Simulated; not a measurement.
# Cs2TiF6: valence-band photoemission, part 4 of 4

Wanted: projected DOS of Cs2TiF6, weighted into photoemission and X-ray emission spectra, at several levels of theory.

DFT, PBE, plane-wave PAW, default files, scalar-relativistic (the session's first sound run).

So far. Step 3 (With spin–orbit coupling): At this level the gap is 5.15 eV on the path. The starting moments have collapsed: the run ends non-magnetic. Step 4 (With a Hubbard U): No moment survives the cycle: this start ends non-magnetic.

## 5. With r²SCAN (continued)

Level of this step: DFT, r2SCAN, plane-wave PAW, default files, scalar-relativistic.

The electronic bands at the labelled points (eV, zero at the valence-band maximum; # counts the bands kept):

```tsv
point	up #21	up #22	up #23	up #24	down #21	down #22	down #23	down #24
Γ	-0.17	-0.07	0.00	0.00	-0.17	-0.07	0.00	0.00
halfway	-0.23	-0.09	-0.04	-0.02	-0.23	-0.09	-0.04	-0.02
M	-0.25	-0.12	-0.12	-0.06	-0.25	-0.12	-0.12	-0.06
halfway	-0.26	-0.12	-0.11	-0.07	-0.26	-0.12	-0.11	-0.07
K	-0.27	-0.12	-0.10	-0.10	-0.27	-0.12	-0.10	-0.10
halfway	-0.24	-0.10	-0.05	-0.04	-0.24	-0.10	-0.05	-0.04
Γ	-0.17	-0.07	0.00	0.00	-0.17	-0.07	0.00	0.00
halfway	-0.33	-0.11	-0.01	-0.01	-0.33	-0.11	-0.01	-0.01
A	-0.34	-0.15	-0.04	-0.04	-0.34	-0.15	-0.04	-0.04
halfway	-0.36	-0.16	-0.08	-0.04	-0.36	-0.16	-0.08	-0.04
L	-0.37	-0.18	-0.13	-0.04	-0.37	-0.18	-0.13	-0.04
halfway	-0.40	-0.16	-0.12	-0.06	-0.40	-0.16	-0.12	-0.06
H	-0.43	-0.15	-0.10	-0.10	-0.43	-0.15	-0.10	-0.10
halfway	-0.38	-0.16	-0.09	-0.05	-0.38	-0.16	-0.09	-0.05
A	-0.34	-0.15	-0.04	-0.04	-0.34	-0.15	-0.04	-0.04
jump to L	-0.37	-0.18	-0.13	-0.04	-0.37	-0.18	-0.13	-0.04
halfway	-0.38	-0.14	-0.10	-0.04	-0.38	-0.14	-0.10	-0.04
M	-0.25	-0.12	-0.12	-0.06	-0.25	-0.12	-0.12	-0.06
jump to H	-0.43	-0.15	-0.10	-0.10	-0.43	-0.15	-0.10	-0.10
halfway	-0.38	-0.14	-0.08	-0.08	-0.38	-0.14	-0.08	-0.08
K	-0.27	-0.12	-0.10	-0.10	-0.27	-0.12	-0.10	-0.10
```

Of the projections kept (Cs p, Ti d, F p, not projected), the largest for each band there; the rest of the weight can lie on other orbitals:

```tsv
point	up #21	up #22	up #23	up #24	down #21	down #22	down #23	down #24
Γ	F p 0.97	F p 1.00	F p 0.98	F p 0.98	F p 0.97	F p 1.00	F p 0.98	F p 0.98
M	F p 0.99	F p 0.98	F p 0.98	F p 0.99	F p 0.99	F p 0.98	F p 0.98	F p 0.99
K	F p 0.99	F p 0.99	F p 0.99	F p 0.99	F p 0.99	F p 0.99	F p 0.99	F p 0.99
Γ	F p 0.97	F p 1.00	F p 0.98	F p 0.98	F p 0.97	F p 1.00	F p 0.98	F p 0.98
A	F p 0.96	F p 1.00	F p 1.00	F p 1.00	F p 0.96	F p 1.00	F p 1.00	F p 1.00
L	F p 0.98	F p 0.97	F p 0.99	F p 1.00	F p 0.98	F p 0.97	F p 0.99	F p 1.00
```

The two runs compared:

```tsv
quantity	this run	base run	difference
gap on the path (eV)	5.655	5.1746	0.480
least direct gap on the path (eV)	5.655	5.1746	0.480
gap on the k-mesh (eV)	5.6550	5.1746	0.480
```

The two runs differ clearly in the gap on the path: 5.66 eV against 5.17 eV.

At this level the gap is 5.66 eV on the path. The starting moments have collapsed: the run ends non-magnetic.

## 6. Another try

In this try the input is made faulty on purpose, to show what that does.

This step: DFT, PBE, plane-wave PAW, default files, scalar-relativistic; changed: crystal.atoms[0].symbol = "cs", scf.max_iter = 100.

input.yaml reads:

```yaml
crystal:
  lattice:
    - [6.213, 0.0, 0.0]
    - [-3.1065, 5.3806158337, 0.0]
    - [0.0, 0.0, 5.004]
  atoms:
    - { symbol: cs, position: [0.3333333333, 0.6666666667, 0.6928] }
    - { symbol: Cs, position: [0.6666666667, 0.3333333333, 0.3072] }
    - { symbol: Ti, position: [0.0, 0.0, 0.0], spin: 0.6 }
    - { symbol: F, position: [0.856, 0.712, 0.7917] }
    - { symbol: F, position: [0.288, 0.144, 0.7917] }
    - { symbol: F, position: [0.856, 0.144, 0.7917] }
    - { symbol: F, position: [0.712, 0.856, 0.2083] }
    - { symbol: F, position: [0.144, 0.288, 0.2083] }
    - { symbol: F, position: [0.144, 0.856, 0.2083] }
magnetization:
  spin_polarized: true
kpoints:
  mp_grid: { grid: [3, 3, 6] }
scf:
  occupations: { method: fermi_dirac, width: 0.02 }
  n_extra_bands: 22
  max_iter: 100
hamiltonian:
  xc: pbe
  pseudopotentials: { kind: paw }
output:
  forces: true
  stress: true
  dos:
    projected: true
    de: 0.05
    e_range: [-30, 12]
    nscf_kmesh: { grid: [12, 12, 8] }
```

Launch:

```sh
> dft run input.yaml --threads 4 --pin off --max-ram 8192MiB --backend cpu --events-out ev --progress --plain --runs-dir out
```

Numbers of over 12 decimals in the logs are rounded to 6 here.

Output:

```text
Error: YAML parse error: error: line 7 column 17: `cs` is not an element symbol (H … Og, case-exact)
 --> <input>:7:17
  |
5 |     - [0.0, 0.0, 5.004]
6 |   atoms:
7 |     - { symbol: cs, position: [0.3333333333, 0.6666666667, 0.6928] }
  |                 ^ `cs` is not an element symbol (H … Og, case-exact)
8 |     - { symbol: Cs, position: [0.6666666667, 0.3333333333, 0.3072] }
9 |     - { symbol: Ti, position: [0.0, 0.0, 0.0], spin: 0.6 }
  |
```

Elapsed: 0.02 s, on 4 threads of Intel Xeon at 2.60GHz (Ice Lake), shared host; peak memory 0.027 GiB.

The input was rejected at the start.

The program's message: “Error: YAML parse error: error: line 7 column 17: `cs` is not an element symbol (H … Og, case-exact)”

The change that led to it: crystal.atoms[0].symbol = "cs".

## 7. Results

* least gap on the mesh and the path: 5.17 eV
* strongest listed peak within 13 eV of the zero, at 1486.7 eV: 4.3 eV binding, mostly Cs 5p
* strongest listed peak within 13 eV of the zero, at 21.2 eV: 4.3 eV binding, mostly Cs 5p
* Ti 3d centre of the filled part: -4.66 eV (2.1 states an atom)
* PBE (39 s on 4 threads): gap 5.17 eV, highest Al Kα peak within 13 eV at 4.3 eV (Cs 5p)
* spin–orbit (4.1 min on 4 threads): gap 5.15 eV, highest Al Kα peak within 13 eV at 3.5 eV (Cs 5p)
* +U (38 s on 4 threads): gap 5.49 eV, highest Al Kα peak within 13 eV at 4.2 eV (Cs 5p)
* r²SCAN (61 s on 4 threads): gap 5.65 eV, highest Al Kα peak within 13 eV at 4.3 eV (Cs 5p)

Cs2TiF6 is an insulator or semiconductor at the base level (gap 5.17 eV), and its valence spectrum changes with photon energy as the shells' cross sections do. At 21.2 eV the valence spectrum has its highest listed peaks within 10.8 eV at 0.1 eV (F 2p), 0.5 eV (F 2p), 1.4 eV (F 2p), 3.9 eV (Cs 5p) and 4.3 eV (Cs 5p). At 1486.7 eV the valence spectrum has its highest listed peaks within 13 eV at 3.9 eV (Cs 5p) and 4.3 eV (Cs 5p), and the deeper F 2s line at 19.3 eV is higher still. The shell named is the one with most of the intensity, cross sections included, not always the one with most states there. With spin-orbit coupling on, the gap on the path moves from 5.17 to 5.15 eV. With Hubbard U added, the gap on the path moves from 5.17 to 5.49 eV. With r²SCAN, the gap on the path moves from 5.17 to 5.66 eV. At 21.2 eV the area is led by F 2p (52 %), at 5414.7 eV by Cs 5p (44 %). These are Kohn–Sham levels; self-energy shifts and satellites are missing. Each run has its own recipe for the spectra (widths, photon energies, in some runs the light), so peak heights and places can differ between runs for that reason too. Semilocal Kohn–Sham gaps are too small as a rule.

[Logs are printed without paths, hosts, clocks, repeated set-up lines and the standing remarks that a program may print on its own settings, such as how far it seeks lower states.]

[Hosts, paths, dates, database ids (printed as entryN), source tags and the programs' standing remarks are cut or masked in the printed files.]

[Maps of the electrostatic potential energy from the program leave out the sawtooth potential of an applied field or a dipole correction, so their vacuum need not be flat; work functions include it.]

[Peak lists hold at most the 14 tallest peaks of each spectrum; further lines can be left out.]
